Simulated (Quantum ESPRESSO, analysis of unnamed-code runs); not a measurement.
# A hop of O in SnO2 (P4_2/mnm), charge 0 (Quantum ESPRESSO), part 2 of 3

Wanted: path and barrier of a jump of O in SnO2 (P4_2/mnm) at charge 0. The case: V_O hop (2.6 Å), in a cell of 72 host atoms with 1 O taken out.

Quantum ESPRESSO 7.5; Quantum ESPRESSO plane-wave DFT, PBEsol, GBRV 1.5 PBEsol potentials; nudged elastic band between two relaxed defect structures.

So far: Starting point; Relaxation of the start point, charge 0.

### Step 3. Relaxation of the end point, charge 0

Level of this step: Quantum ESPRESSO plane-wave DFT, PBEsol, GBRV 1.5 PBEsol potentials; relaxation of all atoms of a defect supercell (Quantum ESPRESSO).

The end point is relaxed in the same cell and settings, so that the two energies compare. Atoms more than 3.2 Å from the middle of the hop start where the first relaxation left them, the nearer ones on or close to their ideal places, with small random displacements.

Contents of pw.in:

```
&CONTROL
  calculation = 'relax'
  prefix = 'pwscf'
  outdir = './tmp'
  pseudo_dir = './pseudo'
  tprnfor = .true.
  disk_io = 'low'
  nstep = 70
  forc_conv_thr = 0.00078
  etot_conv_thr = 0.0001
/
&SYSTEM
  ibrav = 0
  nat = 71
  ntyp = 2
  ecutwfc = 36
  ecutrho = 288
  nbnd = 313
  occupations = 'fixed'
  nosym = .true.
/
&ELECTRONS
  conv_thr = 7d-08
  electron_maxstep = 100
  mixing_beta = 0.5
/
&IONS
  ion_dynamics = 'bfgs'
/
ATOMIC_SPECIES
Sn   118.7100 sn_pbesol_v1.4.uspp.F.UPF
O     15.9990 o_pbesol_v1.2.uspp.F.UPF
CELL_PARAMETERS angstrom
   9.5066964961    0.0000000000    0.0000000000
   0.0000000000    9.5066964961    0.0000000000
   0.0000000000    0.0000000000    9.6255699527
ATOMIC_POSITIONS crystal
Sn     0.2481270664    0.2504056507    0.1663692162
Sn     0.0037531833   -0.0040490466   -0.0009876628
[... 4 atom lines left out ...]
Sn     0.2474632082    0.2485231835    0.5004024347
[... 4 atom lines left out ...]
O      0.3469267301    0.3459331355    0.3330216467
[... 5 atom lines left out ...]
O      0.3461227129    0.3473353684    0.6661393045
[... 3 atom lines left out ...]
O      0.4042359859    0.5947644466    0.1672408003
[... 10 atom lines left out ...]
O      0.4032219853    0.5956740771    0.8336386776
[... 8 atom lines left out ...]
Sn     0.7504921292    0.2497559918    0.5005643461
[... 1 atom line left out ...]
O      0.4039878357    0.5969130450    0.4996994457
[... 15 atom lines left out ...]
Sn     0.7515307873    0.7514061961    0.4990170095
Sn     0.4990845120    0.5005036387    0.3332135771
[... 2 atom lines left out ...]
O      0.6527080947    0.6540334554    0.3335291767
[... 2 atom lines left out ...]
Sn     0.5004139410    0.5009298322    0.6664043574
[... 2 atom lines left out ...]
O      0.6531635350    0.6520427961    0.6664357401
O      0.8477421582    0.8466112779    0.6676508884
K_POINTS gamma
```

Run with:

```bash
> OMP_NUM_THREADS=1 mpirun -n 4 pw.x -in pw.in > pw.out
```

What it wrote:

```text
[shortened: banners, details of potentials and solvers, and blank lines are left out]
[banner, memory and clock lines left out]
     gamma-point specific algorithms are used
     one sub-group per band group will be used
     bravais-lattice index     =            0
     lattice parameter (alat)  =      17.9651  a.u.
     unit-cell volume          =    5870.5976 (a.u.)^3
     number of atoms/cell      =           71
     number of atomic types    =            2
     number of electrons       =       618.00
     number of Kohn-Sham states=          313
     kinetic-energy cutoff     =      36.0000  Ry
     charge density cutoff     =     288.0000  Ry
     scf convergence threshold =      7.0E-08
     mixing beta               =       0.5000
     number of iterations used =            8  plain     mixing
     energy convergence thresh.=      1.0E-04
     force convergence thresh. =      7.8E-04
     Exchange-correlation= SLA  PW   PSX  PSC
                           (   1   4  10   8   0   0   0)
     nstep                     =           70
     crystal axes: (cart. coord. in units of alat)
               a(1) = (   1.000000   0.000000   0.000000 )
               a(2) = (   0.000000   1.000000   0.000000 )
               a(3) = (   0.000000   0.000000   1.012504 )
     PseudoPot. # 1 for Sn read from file:
     sn_pbesol_v1.4.uspp.F.UPF
     Pseudo is Ultrasoft + core correction, Zval = 14.0
[...]
PseudoPot. # 2 for O  read from file:
     o_pbesol_v1.2.uspp.F.UPF
     Pseudo is Ultrasoft + core correction, Zval =  6.0
[...]
atomic species   valence    mass     pseudopotential
     Sn               14.00   118.71000     Sn( 1.00)
     O                 6.00    15.99900     O ( 1.00)
     No symmetry found
     site n.     atom                  positions (alat units)
         1        Sn     tau(   1) = (   0.2481271   0.2504057   0.1684495  )
         2        Sn     tau(   2) = (   0.0037532  -0.0040490  -0.0010000  )
         3        O      tau(   3) = (   0.0960758   0.4033107   0.1680528  )
         4        O      tau(   4) = (   0.4000892   0.0963894   0.1703848  )
         5        O      tau(   5) = (   0.1538426   0.1506693  -0.0005618  )
         6        O      tau(   6) = (   0.3469332   0.3458371   0.0001721  )
         7        Sn     tau(   7) = (   0.2474632   0.2485232   0.5066596  )
         8        Sn     tau(   8) = (  -0.0022872   0.0025684   0.3364351  )
[...]
number of k points=     1
                       cart. coord. in units 2pi/alat
        k(    1) = (   0.0000000   0.0000000   0.0000000), wk =   2.0000000
     Dense  grid:   242294 G-vectors     FFT dimensions: ( 100, 100, 100)
     Smooth grid:    85691 G-vectors     FFT dimensions: (  72,  72,  72)
     Check: negative core charge=   -0.000002
     starting charge     593.9989, renormalised to     618.0000
     Self-consistent Calculation
     iteration #  1     ecut=    36.00 Ry     beta= 0.50
     total energy              =   -5324.46908705 Ry
     estimated scf accuracy    <      19.13607373 Ry
     iteration #  2     ecut=    36.00 Ry     beta= 0.50
     total energy              =   -5329.97334496 Ry
     estimated scf accuracy    <       3.00194626 Ry
     iteration #  3     ecut=    36.00 Ry     beta= 0.50
     total energy              =   -5330.33272172 Ry
     estimated scf accuracy    <       0.21409792 Ry
[...]
estimated scf accuracy    <       0.00007246 Ry
     iteration # 10     ecut=    36.00 Ry     beta= 0.50
     total energy              =   -5330.37644107 Ry
     estimated scf accuracy    <       0.00002173 Ry
[... 135 further cycles ...]
     iteration #  7     ecut=    36.00 Ry     beta= 0.50
     total energy              =   -5330.42451443 Ry
     estimated scf accuracy    <          1.2E-09 Ry
     iteration #  8     ecut=    36.00 Ry     beta= 0.50
     End of self-consistent calculation
          k = 0.0000 0.0000 0.0000 ( 10712 PWs)   bands (ev):
   -11.9217 -11.8441 -11.8218 -11.7584 -11.7409 -11.7118 -11.6453 -11.6021
   -11.5992 -11.5891 -11.5570 -11.5522 -11.5354 -11.5106 -11.5104 -11.5006
   -11.4915 -11.4436 -11.4284 -11.4245 -11.4065 -11.3951 -11.3669 -11.3572
   -11.3264 -11.2877 -11.2789 -11.2247 -11.2122 -11.1458 -11.0645 -11.0617
   -11.0524 -11.0362 -11.0336 -11.0219 -11.0113 -10.9937 -10.9829 -10.9813
   -10.9316 -10.9179 -10.9099 -10.9046 -10.9010 -10.8802 -10.8720 -10.8581
   -10.8531 -10.8391 -10.8301 -10.8291 -10.8132 -10.8059 -10.7901 -10.7854
   -10.7828 -10.7690 -10.7657 -10.7616 -10.7585 -10.7402 -10.7298 -10.7277
[...]
13.3519
     highest occupied, lowest unoccupied level (ev):     9.7204   11.7312
!    total energy              =   -5330.42451443 Ry
     estimated scf accuracy    <          1.5E-10 Ry
     The total energy is the sum of the following terms:
     one-electron contribution =   -1632.83836462 Ry
     hartree contribution      =    1293.55939888 Ry
     xc contribution           =   -1366.94623776 Ry
     ewald contribution        =   -3624.19931093 Ry
     convergence has been achieved in   8 iterations
     Forces acting on atoms (cartesian axes, Ry/au):
     atom    1 type  1   force =    -0.00003335   -0.00042727   -0.00020574
     atom    2 type  1   force =     0.00021636   -0.00014733   -0.00003135
     atom    3 type  2   force =     0.00012573   -0.00013602    0.00011642
     atom    4 type  2   force =     0.00020309   -0.00018395    0.00019488
     atom    5 type  2   force =    -0.00011288   -0.00003774    0.00022853
     atom    6 type  2   force =    -0.00007501    0.00044116   -0.00023264
     atom    7 type  1   force =    -0.00003826    0.00014385    0.00003471
     atom    8 type  1   force =    -0.00035694    0.00036522   -0.00011865
[...]
Total force =     0.003094     Total SCF correction =     0.000043
     Energy error            =      2.3E-05 Ry
     Gradient error          =      8.4E-04 Ry/Bohr
     number of scf cycles    =  17
     number of bfgs steps    =  16
     energy             old  =   -5330.4244913617 Ry
     energy             new  =   -5330.4245144337 Ry
     CASE: energy            _new < energy            _old
     new trust radius        =       0.0023770963 bohr
     new conv_thr            =       0.0000000007 Ry
ATOMIC_POSITIONS (crystal)
Sn               0.2506402226        0.2487418806        0.1663350304
Sn              -0.0034013667        0.0032801230       -0.0000158116
O                0.0964896140        0.4006542610        0.1683406762
O                0.4033799777        0.0961009281        0.1665115106
O                0.1516694796        0.1532729032       -0.0000360005
O                0.3472245713        0.3469624463       -0.0000051858
Sn               0.2485324109        0.2476230999        0.4999801085
Sn               0.0036196257       -0.0037367206        0.3319569370
[...]
Check: negative core charge=   -0.000002
     Self-consistent Calculation
     iteration #  1     ecut=    36.00 Ry     beta= 0.50
     total energy              =   -5330.42452597 Ry
     estimated scf accuracy    <       0.00000900 Ry
     iteration #  2     ecut=    36.00 Ry     beta= 0.50
     total energy              =   -5330.42452668 Ry
     estimated scf accuracy    <       0.00000110 Ry
     iteration #  3     ecut=    36.00 Ry     beta= 0.50
     total energy              =   -5330.42452689 Ry
     estimated scf accuracy    <       0.00000022 Ry
[...]
estimated scf accuracy    <       0.00000002 Ry
     iteration #  6     ecut=    36.00 Ry     beta= 0.50
     total energy              =   -5330.42452694 Ry
     estimated scf accuracy    <          7.4E-10 Ry
     iteration #  7     ecut=    36.00 Ry     beta= 0.50
     total energy              =   -5330.42452694 Ry
     estimated scf accuracy    <          7.2E-10 Ry
     iteration #  8     ecut=    36.00 Ry     beta= 0.50
     End of self-consistent calculation
          k = 0.0000 0.0000 0.0000 ( 10712 PWs)   bands (ev):
   -11.9212 -11.8434 -11.8217 -11.7583 -11.7409 -11.7114 -11.6453 -11.6021
   -11.5994 -11.5893 -11.5569 -11.5522 -11.5354 -11.5109 -11.5106 -11.5008
   -11.4916 -11.4438 -11.4281 -11.4246 -11.4063 -11.3952 -11.3670 -11.3574
   -11.3264 -11.2877 -11.2790 -11.2247 -11.2122 -11.1455 -11.0643 -11.0617
   -11.0520 -11.0363 -11.0336 -11.0216 -11.0111 -10.9935 -10.9828 -10.9815
   -10.9317 -10.9176 -10.9097 -10.9045 -10.9008 -10.8802 -10.8723 -10.8582
   -10.8533 -10.8391 -10.8301 -10.8293 -10.8133 -10.8060 -10.7904 -10.7853
   -10.7827 -10.7691 -10.7660 -10.7617 -10.7588 -10.7403 -10.7292 -10.7278
[...]
13.3514
     highest occupied, lowest unoccupied level (ev):     9.7202   11.7310
!    total energy              =   -5330.42452694 Ry
     estimated scf accuracy    <          1.4E-10 Ry
     The total energy is the sum of the following terms:
     one-electron contribution =   -1632.82356549 Ry
     hartree contribution      =    1293.55147010 Ry
     xc contribution           =   -1366.94563411 Ry
     ewald contribution        =   -3624.20679744 Ry
     convergence has been achieved in   8 iterations
     Forces acting on atoms (cartesian axes, Ry/au):
     atom    1 type  1   force =    -0.00003427   -0.00026021   -0.00010914
     atom    2 type  1   force =     0.00019129   -0.00012912   -0.00009929
     atom    3 type  2   force =     0.00009680   -0.00009011   -0.00006000
     atom    4 type  2   force =     0.00009976   -0.00009127    0.00008109
     atom    5 type  2   force =    -0.00005592   -0.00013781    0.00012715
     atom    6 type  2   force =    -0.00018968    0.00023221   -0.00008955
     atom    7 type  1   force =     0.00010359    0.00016068    0.00000528
     atom    8 type  1   force =    -0.00014385    0.00019577   -0.00021025
[...]
Total force =     0.002182     Total SCF correction =     0.000039
     Energy error            =      1.3E-05 Ry
     Gradient error          =      4.6E-04 Ry/Bohr
     bfgs converged in  18 scf cycles and  17 bfgs steps
     (criteria: energy <  1.0E-04 Ry, force <  7.8E-04 Ry/Bohr)
     End of BFGS Geometry Optimization
     Final energy             =   -5330.4245269433 Ry
Begin final coordinates
ATOMIC_POSITIONS (crystal)
Sn               0.2506402226        0.2487418806        0.1663350304
Sn              -0.0034013667        0.0032801230       -0.0000158116
O                0.0964896140        0.4006542610        0.1683406762
O                0.4033799777        0.0961009281        0.1665115106
O                0.1516694796        0.1532729032       -0.0000360005
O                0.3472245713        0.3469624463       -0.0000051858
Sn               0.2485324109        0.2476230999        0.4999801085
Sn               0.0036196257       -0.0037367206        0.3319569370
[...]
End final coordinates
```

Step by step:

| step | energy less that of the first step (eV) |
| --- | --- |
| 0 | 0.0000 |
| 1 | -0.2755 |
| 2 | -0.4237 |
| 3 | -0.4958 |
| 4 | -0.5527 |
| 5 | -0.5875 |
| 6 | -0.6152 |
| 7 | -0.6312 |
| 8 | -0.6397 |
| 9 | -0.6443 |
| 10 | -0.6478 |
| 11 | -0.6504 |
| 12 | -0.6519 |
| 13 | -0.6527 |
| 14 | -0.6532 |
| 15 | -0.6536 |
| 16 | -0.6539 |
| 17 | -0.6541 |

The atoms that moved most (Å):

| atom | dx | dy | dz | length |
| --- | --- | --- | --- | --- |
| Sn25 | 0.105 | -0.109 | -0.010 | 0.152 |
| Sn42 | 0.099 | -0.102 | -0.006 | 0.142 |
| Sn67 | -0.063 | 0.049 | 0.082 | 0.114 |
| Sn61 | -0.050 | 0.052 | -0.078 | 0.107 |
| O45 | 0.072 | -0.066 | -0.008 | 0.098 |
| Sn2 | -0.068 | 0.070 | 0.009 | 0.098 |
| O27 | 0.058 | -0.072 | -0.004 | 0.093 |
| Sn14 | 0.057 | -0.066 | 0.006 | 0.087 |

Neighbours of O44 at the end:

| atom | distance (Å) |
| --- | --- |
| Sn61 | 2.038 |
| Sn67 | 2.038 |
| Sn25 | 2.118 |
| O12 | 2.880 |
| O18 | 2.880 |
| O64 | 2.881 |
| O70 | 2.881 |
| O29 | 2.929 |
| O35 | 2.930 |
| O28 | 2.930 |
| O34 | 2.930 |

This step gave:

```
highest filled level                                                                              : 9.720 eV
lowest empty level                                                                                : 11.73 eV
r.m.s. move of the farther half of the atoms                                                      : 0.02433 Å
largest move from the ideal geometry of this structure, a common shift of the far atoms taken out : 0.1548 Å
```

The relaxation gained 0.654 eV and ended with a largest force component of 0.012 eV/Å. The end lies within 1 meV of the start.

(Part 2 of 3 ends here.)

[Logs are printed without paths, hosts, clocks, repeated set-up lines and the standing remarks that a program may print on its own settings, such as how far it seeks lower states.]

[Hosts, paths, dates, database ids (printed as entryN), source tags and the programs' standing remarks are cut or masked in the printed files.]
